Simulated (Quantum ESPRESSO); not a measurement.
# Magnetic state of EuAl2Ge2 from several starts, part 2 of 2

Wanted: the moments of EuAl2Ge2 and the energy of each order that was tried.

Quantum ESPRESSO 7.5; PBE with U = 6 eV on Eu f (atomic projectors); plane waves with SSSP 1.3 efficiency PBE potentials, no spin-orbit coupling.

So far, absolute magnetization (μB): step 2 (start 1: ferro +) 7.23.

## (3) Run 2, typed as antiferro q=(0,1/2,0) +−

This order needs a doubled cell of 10 atoms. The wavevector q is in fractions of the reciprocal vectors of the crystal's primitive cell, as the cells of these inputs are built from it; moments change sign between cells as cos(2π q·R).

pw.in reads:

```
&CONTROL
  calculation = 'scf'
  prefix = 'pwscf'
  outdir = './tmp'
  pseudo_dir = './pseudo'
  disk_io = 'nowf'
/
&SYSTEM
  ibrav = 0
  celldm(1) = 8
  nat = 10
  ntyp = 4
  ecutwfc = 50
  ecutrho = 400
  nbnd = 66
  occupations = 'smearing'
  smearing = 'fd'
  degauss = 0.00367493
  nspin = 2
  starting_magnetization(1) = 0.4118
  starting_magnetization(2) = -0.4118
  starting_magnetization(3) = 0
  starting_magnetization(4) = 0
/
&ELECTRONS
  conv_thr = 2d-08
  electron_maxstep = 150
  mixing_beta = 0.3
/
ATOMIC_SPECIES
Eu1   151.9640 Eu.paw.z_17.atompaw.wentzcovitch.v1.2.upf
Eu2   151.9640 Eu.paw.z_17.atompaw.wentzcovitch.v1.2.upf
Al     26.9815 Al.pbe-n-kjpaw_psl.1.0.0.UPF
Ge     72.6300 ge_pbe_v1.4.uspp.F.UPF
CELL_PARAMETERS alat
   0.9954132361466    0.0000000000000    0.0000000000000
  -0.9954132361466    1.7241062995100    0.0000000000000
   0.0000000000000    0.0000000000000    1.7290994040326
ATOMIC_POSITIONS crystal
Eu1     0.0000000000    0.0000000000    0.0000000000
Eu2     0.0000000000    0.5000000000    0.0000000000
Al      0.3333333333    0.3333333334    0.6383000000
Al      0.3333333333    0.8333333333    0.6383000000
Al      0.6666666667    0.1666666666    0.3617000000
Al      0.6666666667    0.6666666666    0.3617000000
Ge      0.3333333333    0.3333333334    0.2684000000
Ge      0.3333333333    0.8333333333    0.2684000000
Ge      0.6666666667    0.1666666666    0.7316000000
Ge      0.6666666667    0.6666666666    0.7316000000
K_POINTS automatic
8 4 4 0 0 0
HUBBARD {atomic}
U Eu1-4f 6.0000
U Eu2-4f 6.0000
```

On the command line:

```
> OMP_NUM_THREADS=1 mpirun -n 8 pw.x -nk 8 -in pw.in > pw.out
```

Output:

```text
[banner, memory and clock lines left out]
Program PWSCF v.7.5 starts

     file Eu.paw.z_17.atompaw.wentzcovitch.v1.2.upf: wavefunction(s)  6S 0P 5D 0D 4F 0F renormalized
     file Eu.paw.z_17.atompaw.wentzcovitch.v1.2.upf: wavefunction(s)  6S 0P 5D 0D 4F 0F renormalized
     file Al.pbe-n-kjpaw_psl.1.0.0.UPF: wavefunction(s)  3S 3P renormalized
     Message from routine setup:
     using ibrav=0 with symmetry is DISCOURAGED, use correct ibrav instead

     bravais-lattice index     =            0
     lattice parameter (alat)  =       8.0000  a.u.
     unit-cell volume          =    1519.3484 (a.u.)^3
     number of atoms/cell      =           10
     number of atomic types    =            4
     number of electrons       =       102.00
     number of Kohn-Sham states=           66
     kinetic-energy cutoff     =      50.0000  Ry
     charge density cutoff     =     400.0000  Ry
     scf convergence threshold =      2.0E-08
     mixing beta               =       0.3000
     number of iterations used =            8  plain     mixing
     Exchange-correlation=  SLA  PW   PBX  PBC
                           (   1   4   3   4   0   0   0)
     Hubbard projectors: atomic
     Hubbard parameters of DFT+U (Dudarev formulation) in eV:
     U(Eu1-4f) =  6.0000
     U(Eu2-4f) =  6.0000

     Internal variables: lda_plus_u =T, lda_plus_u_kind = 0

     Internal variables: orbital_resolved =F, hub_pot_fix =F, apply_U = F

     celldm(1)=   8.000000  celldm(2)=   0.000000  celldm(3)=   0.000000
     celldm(4)=   0.000000  celldm(5)=   0.000000  celldm(6)=   0.000000

     crystal axes: (cart. coord. in units of alat)
               a(1) = (   0.995413   0.000000   0.000000 )
               a(2) = (  -0.995413   1.724106   0.000000 )
               a(3) = (   0.000000   0.000000   1.729099 )

     reciprocal axes: (cart. coord. in units 2 pi/alat)
               b(1) = (  1.004608  0.580011 -0.000000 )
               b(2) = (  0.000000  0.580011  0.000000 )
               b(3) = (  0.000000 -0.000000  0.578336 )

     PseudoPot. # 1 for Eu read from file:
     Eu.paw.z_17.atompaw.wentzcovitch.v1.2.upf
     Pseudo is Projector augmented-wave + core cor, Zval = 17.0

     PseudoPot. # 2 for Eu read from file:
     Eu.paw.z_17.atompaw.wentzcovitch.v1.2.upf
     Pseudo is Projector augmented-wave + core cor, Zval = 17.0

     PseudoPot. # 3 for Al read from file:
     Al.pbe-n-kjpaw_psl.1.0.0.UPF
     Pseudo is Projector augmented-wave + core cor, Zval =  3.0

     PseudoPot. # 4 for Ge read from file:
     ge_pbe_v1.4.uspp.F.UPF
     Pseudo is Ultrasoft + core correction, Zval = 14.0

     atomic species   valence    mass     pseudopotential
     Eu1              17.00   151.96400     Eu( 1.00)
     Eu2              17.00   151.96400     Eu( 1.00)
     Al                3.00    26.98150     Al( 1.00)
     Ge               14.00    72.63000     Ge( 1.00)

     Starting magnetic structure
     atomic species   magnetization
     Eu1             0.412
     Eu2            -0.412
     Al              0.000
     Ge              0.000

      4 Sym. Ops., with inversion, found

   Cartesian axes

     site n.     atom                  positions (alat units)
         1        Eu1    tau(   1) = (   0.0000000   0.0000000   0.0000000  )
         2        Eu2    tau(   2) = (  -0.4977066   0.8620531   0.0000000  )
         3        Al     tau(   3) = (  -0.0000000   0.5747021   1.1036841  )
         4        Al     tau(   4) = (  -0.4977066   1.4367552   1.1036841  )
         5        Al     tau(   5) = (   0.4977066   0.2873510   0.6254153  )
         6        Al     tau(   6) = (   0.0000000   1.1494042   0.6254153  )
         7        Ge     tau(   7) = (  -0.0000000   0.5747021   0.4640903  )
         8        Ge     tau(   8) = (  -0.4977066   1.4367552   0.4640903  )
         9        Ge     tau(   9) = (   0.4977066   0.2873510   1.2650091  )
        10        Ge     tau(  10) = (   0.0000000   1.1494042   1.2650091  )

     number of k points=    46  Fermi-Dirac smearing, width (Ry)=  0.0037
                       cart. coord. in units 2pi/alat
        k(    1) = (   0.0000000   0.0000000   0.0000000), wk =   0.0078125
        k(    2) = (   0.0000000   0.0000000   0.1445839), wk =   0.0156250
        k(    3) = (   0.0000000   0.0000000  -0.2891679), wk =   0.0078125
        k(    4) = (   0.0000000   0.1450027   0.0000000), wk =   0.0156250
        k(    5) = (   0.0000000   0.1450027   0.1445839), wk =   0.0156250
        [... 41 further k-points ...]

     Dense  grid:   205293 G-vectors     FFT dimensions: (  54, 108,  90)

     Smooth grid:    72459 G-vectors     FFT dimensions: (  36,  72,  64)

     Generating pointlists ...
     new r_m :   0.3047 (alat units)  2.4377 (a.u.) for type    1
     new r_m :   0.3047 (alat units)  2.4377 (a.u.) for type    2
     new r_m :   0.2462 (alat units)  1.9698 (a.u.) for type    3
     new r_m :   0.2462 (alat units)  1.9698 (a.u.) for type    4

     Initial potential from superposition of free atoms

     starting charge     101.9779, renormalised to     102.0000

     STARTING HUBBARD OCCUPATIONS:

     =================== HUBBARD OCCUPATIONS ===================
     ------------------------ ATOM    1 ------------------------
     Tr[ns(  1)] (up, down, total) =   6.00000  0.00000  6.00000
     Atomic magnetic moment for atom   1 =   6.00000
     [... lines left out ...]
     ------------------------ ATOM    2 ------------------------
     Tr[ns(  2)] (up, down, total) =   0.00000  6.00000  6.00000
     Atomic magnetic moment for atom   2 =  -6.00000
     [... lines left out ...]
     Number of occupied Hubbard levels =   12.0000

     Atomic wfc used for Hubbard projectors are NOT orthogonalized

     Starting wfcs are  116 randomized atomic wfcs
     Checking if some PAW data can be deallocated...

     Self-consistent Calculation

     iteration #  1     ecut=    50.00 Ry     beta= 0.30
     Davidson diagonalization with overlap
     ethr =  1.00E-02,  avg # of iterations =  2.0

     =================== HUBBARD OCCUPATIONS ===================
     ------------------------ ATOM    1 ------------------------
     Tr[ns(  1)] (up, down, total) =   7.00101  0.01987  7.02088
     Atomic magnetic moment for atom   1 =   6.98114
     [... lines left out ...]
     ------------------------ ATOM    2 ------------------------
     Tr[ns(  2)] (up, down, total) =   0.01869  7.00026  7.01895
     Atomic magnetic moment for atom   2 =  -6.98157
     [... lines left out ...]
     Number of occupied Hubbard levels =   14.0398

     total energy              =   -2297.50682058 Ry
     estimated scf accuracy    <       1.34916163 Ry

     total magnetization       =     0.00 Bohr mag/cell
     absolute magnetization    =    15.03 Bohr mag/cell

     iteration #  2     ecut=    50.00 Ry     beta= 0.30
     Davidson diagonalization with overlap
     c_bands:  1 eigenvalues not converged
     c_bands:  1 eigenvalues not converged
     ethr =  1.32E-03,  avg # of iterations = 12.7

     total energy              =   -2297.81426926 Ry
     estimated scf accuracy    <       0.35031692 Ry

     total magnetization       =     0.00 Bohr mag/cell
     absolute magnetization    =    14.53 Bohr mag/cell

     [... further iterations left out ...]

     iteration # 12     ecut=    50.00 Ry     beta= 0.30
     Davidson diagonalization with overlap
     ethr =  4.63E-11,  avg # of iterations =  5.1

     total energy              =   -2297.93909918 Ry
     estimated scf accuracy    <       0.00000005 Ry

     total magnetization       =     0.00 Bohr mag/cell
     absolute magnetization    =    14.34 Bohr mag/cell

     iteration # 13     ecut=    50.00 Ry     beta= 0.30
     Davidson diagonalization with overlap
     ethr =  4.63E-11,  avg # of iterations =  4.8

     Magnetic moment per site  (integrated on atomic sphere of radius R)
     atom   1 (R=0.305)  charge= 14.9525  magn=  6.8819
     atom   2 (R=0.305)  charge= 14.9525  magn= -6.8819
     atom   3 (R=0.246)  charge=  1.1347  magn= -0.0013
     atom   4 (R=0.246)  charge=  1.1347  magn=  0.0013
     atom   5 (R=0.246)  charge=  1.1347  magn=  0.0013
     atom   6 (R=0.246)  charge=  1.1347  magn= -0.0013
     atom   7 (R=0.246)  charge= 12.0673  magn=  0.0033
     atom   8 (R=0.246)  charge= 12.0673  magn= -0.0033
     atom   9 (R=0.246)  charge= 12.0673  magn= -0.0033
     atom  10 (R=0.246)  charge= 12.0673  magn=  0.0033

     End of self-consistent calculation

     =================== HUBBARD OCCUPATIONS ===================
     ------------------------ ATOM    1 ------------------------
     Tr[ns(  1)] (up, down, total) =   6.91794  0.01102  6.92896
     Atomic magnetic moment for atom   1 =   6.90692
     [... lines left out ...]
     ------------------------ ATOM    2 ------------------------
     Tr[ns(  2)] (up, down, total) =   0.01102  6.91794  6.92896
     Atomic magnetic moment for atom   2 =  -6.90692
     [... lines left out ...]
     Number of occupied Hubbard levels =   13.8579

     [... lines left out ...]
     the Fermi energy is     8.9897 ev

!    total energy              =   -2297.93909927 Ry
     estimated scf accuracy    <          8.3E-09 Ry
     smearing contrib. (-TS)   =      -0.00122119 Ry
     internal energy E=F+TS    =   -2297.93787808 Ry

     The total energy is F=E-TS. E is the sum of the following terms:
     one-electron contribution =    -792.27908201 Ry
     hartree contribution      =     481.06044535 Ry
     xc contribution           =    -286.47362913 Ry
     ewald contribution        =    -648.11023628 Ry
     Hubbard energy            =       0.04059634 Ry
     one-center paw contrib.   =   -1052.17597236 Ry

     total magnetization       =     0.00 Bohr mag/cell
     absolute magnetization    =    14.34 Bohr mag/cell

     convergence has been achieved in  13 iterations
```

Elapsed: 12 min, on 8 MPI ranks of Intel Xeon at 2.50GHz (Skylake/Cascade Lake), shared host; peak memory 4.6 GiB.

Spin moment in the atom's sphere by atom:

| atom | spin moment in the atom's sphere (μB) |
| --- | --- |
| Eu1 | 6.88 |
| Eu2 | -6.88 |
| Al3 | 0.00 |
| Al4 | 0.00 |
| Al5 | 0.00 |
| Al6 | 0.00 |
| Ge7 | 0.00 |
| Ge8 | 0.00 |
| Ge9 | 0.00 |
| Ge10 | 0.00 |

This step gave:

```yaml
smearing_term_ts: 0.01662 eV
magnetization: 0 μB
absolute_magnetization: 14.34 μB
final_state: antiferromagnetic
```

## (4) Start 3: no spin polarisation

pw.in reads:

```
&CONTROL
  calculation = 'scf'
  prefix = 'pwscf'
  outdir = './tmp'
  pseudo_dir = './pseudo'
  disk_io = 'nowf'
/
&SYSTEM
  ibrav = 0
  celldm(1) = 8
  nat = 5
  ntyp = 3
  ecutwfc = 50
  ecutrho = 400
  nbnd = 35
  occupations = 'smearing'
  smearing = 'fd'
  degauss = 0.00367493
/
&ELECTRONS
  conv_thr = 1d-08
  electron_maxstep = 150
  mixing_beta = 0.3
/
ATOMIC_SPECIES
Eu    151.9640 Eu.paw.z_17.atompaw.wentzcovitch.v1.2.upf
Al     26.9815 Al.pbe-n-kjpaw_psl.1.0.0.UPF
Ge     72.6300 ge_pbe_v1.4.uspp.F.UPF
CELL_PARAMETERS alat
   0.9954132361466    0.0000000000000    0.0000000000000
  -0.4977066180733    0.8620531497550    0.0000000000000
   0.0000000000000    0.0000000000000    1.7290994040326
ATOMIC_POSITIONS crystal
Eu      0.0000000000    0.0000000000    0.0000000000
Al      0.3333333333    0.6666666667    0.6383000000
Al      0.6666666667    0.3333333333    0.3617000000
Ge      0.3333333333    0.6666666667    0.2684000000
Ge      0.6666666667    0.3333333333    0.7316000000
K_POINTS automatic
8 8 4 0 0 0
HUBBARD {atomic}
U Eu-4f 6.0000
```

Output:

```text
     [... lines left out ...]
Program PWSCF v.7.5 starts
     [... lines left out ...]
     number of atoms/cell      =            5
     [... lines left out ...]
     number of electrons       =        51.00
     number of Kohn-Sham states=           35
     kinetic-energy cutoff     =      50.0000  Ry
     charge density cutoff     =     400.0000  Ry
     scf convergence threshold =      1.0E-08
     [... lines left out ...]
     12 Sym. Ops., with inversion, found
     [... lines left out ...]
     number of k points=    35  Fermi-Dirac smearing, width (Ry)=  0.0037
     [... lines left out ...]
     iteration # 79     ecut=    50.00 Ry     beta= 0.30
     [... lines left out ...]
     Tr[ns(  1)] =   6.65762
     [... lines left out ...]
     the Fermi energy is     9.2099 ev
!    total energy              =   -1147.96840490 Ry
     estimated scf accuracy    <          1.8E-09 Ry
     smearing contrib. (-TS)   =      -0.01621565 Ry
     [... lines left out ...]
     convergence has been achieved in  79 iterations
```

Elapsed: 6.7 min, on 8 MPI ranks; peak memory 1.9 GiB.

This step gave:

- smearing term TS: 0.2206 eV
- final state: non-magnetic (no spin polarisation)

## (5) What a mistake does

As a test, an input with a fault in it is run.

pw.in reads:

```
&CONTROL
  calculation = 'scf'
  prefix = 'pwscf'
  outdir = './tmp'
  pseudo_dir = './pseudo'
  disk_io = 'nowf'
/
&SYSTEM
  ibrav = 0
  nat = 5
  ntyp = 3
  ecutwfc = 50
  ecutrho = 400
  nbnd = 39
  occupations = 'smearing'
  smearing = 'fd'
  degauss = 0.00367493
  nspin = 2
  starting_magnetization(1) = 0.4118
  starting_magnetization(2) = 0
  starting_magnetization(3) = 0
/
&ELECTRONS
  conv_thr = 1d-08
  electron_maxstep = 75
  mixing_beta = 0.3
/
ATOMIC_SPECIES
Eu    151.9640 missing.upf
Al     26.9815 Al.pbe-n-kjpaw_psl.1.0.0.UPF
Ge     72.6300 ge_pbe_v1.4.uspp.F.UPF
CELL_PARAMETERS angstrom
   4.2140000000    0.0000000000    0.0000000000
  -2.1070000000    3.6494310515    0.0000000000
   0.0000000000    0.0000000000    7.3200000000
ATOMIC_POSITIONS crystal
Eu      0.0000000000    0.0000000000    0.0000000000
Al      0.3333333333    0.6666666667    0.6383000000
Al      0.6666666667    0.3333333333    0.3617000000
Ge      0.3333333333    0.6666666667    0.2684000000
Ge      0.6666666667    0.3333333333    0.7316000000
K_POINTS automatic
8 8 4 0 0 0
HUBBARD {atomic}
U Eu-4f 6.0000
```

Output:

```text
     [... lines left out ...]
Program PWSCF v.7.5 starts
     Error in routine readpp (1):
     file ./pseudo/missing.upf not found
 %%%%%%%%%%%%%%%%%%%%%%%%%%%%%%%%%%%%%%%%%%%%%%%%%%%%%%%%%%%%%%%%%%%%%%%%%%%%%%
     stopping ...
```

The job ended after 1 s (8 MPI ranks; peak memory 0.05 GiB).

The program refused the input before any cycle.

The program's message: “readpp (1): file ./pseudo/missing.upf not found”

The fault put into the input: a potential file that isn't there.

## (6) Energies of the orders

An order is kept where moments of 0.15 μB or more survive with the typed signs; meshes match where a doubled cell samples the same k points as the first cell.

Orders:

| start | final state | typed order kept | energy over the lowest (meV a seeded atom) | largest site moment (μB) | net moment (μB a cell of the first run) | mesh matched | CPU time (s) |
| --- | --- | --- | --- | --- | --- | --- | --- |
| ferro + | ferromagnetic | yes | 0 | 6.882 | 7.033 | yes | 1292 |
| antiferro q=(0,1/2,0) +- | antiferromagnetic | yes | 5.058 | 6.882 | 0 | yes | 5956 |
| no spin polarisation | non-magnetic | - | 13626 | 0 | 0 | yes | 3192 |

## (7) Occupations of the corrected shells in the lowest state

Occupations of the Hubbard shells:

| block | type | shell | spin | electrons | occupation numbers |
| --- | --- | --- | --- | --- | --- |
| 1 | Eu | 4f | up | 6.915 | 0.984 0.984 0.987 0.989 0.989 0.990 0.991 |
| 1 | Eu | 4f | down | 0.0112 | 0.000 0.001 0.001 0.001 0.002 0.003 0.003 |

## (8) Outcome

```
lowest state found                       : ferromagnetic (from ferro +)
largest site moment                      : 6.88 μB
next state with moments                  : antiferromagnetic, 5.06 meV a seeded atom higher
state without moments (under the same U) : 13626 meV a seeded atom higher
```

Under a U the spinless run pays the Hubbard penalty of a partly filled shell, so its energy overstates what forming the moments gains. This is the lowest of 3 collinear or spinless starts, no proof of the ground state. The 4f shell is half filled, so the spin-only picture is fair. In another run degenerate orbitals of a corrected shell are partly filled, so under the U its energy may be too high.

[Logs and program files are shortened in this print: banners, set-up blocks, solver, clock and traceback lines can be left out without a mark of their own.]

[Logs are printed without paths, hosts, clocks, repeated set-up lines and the standing remarks that a program may print on its own settings, such as how far it seeks lower states.]

[Hosts, paths, dates, database ids (printed as entryN), source tags and the programs' standing remarks are cut or masked in the printed files.]

[Where a cell is said to come from a database of computed structures, the database is the Materials Project.]
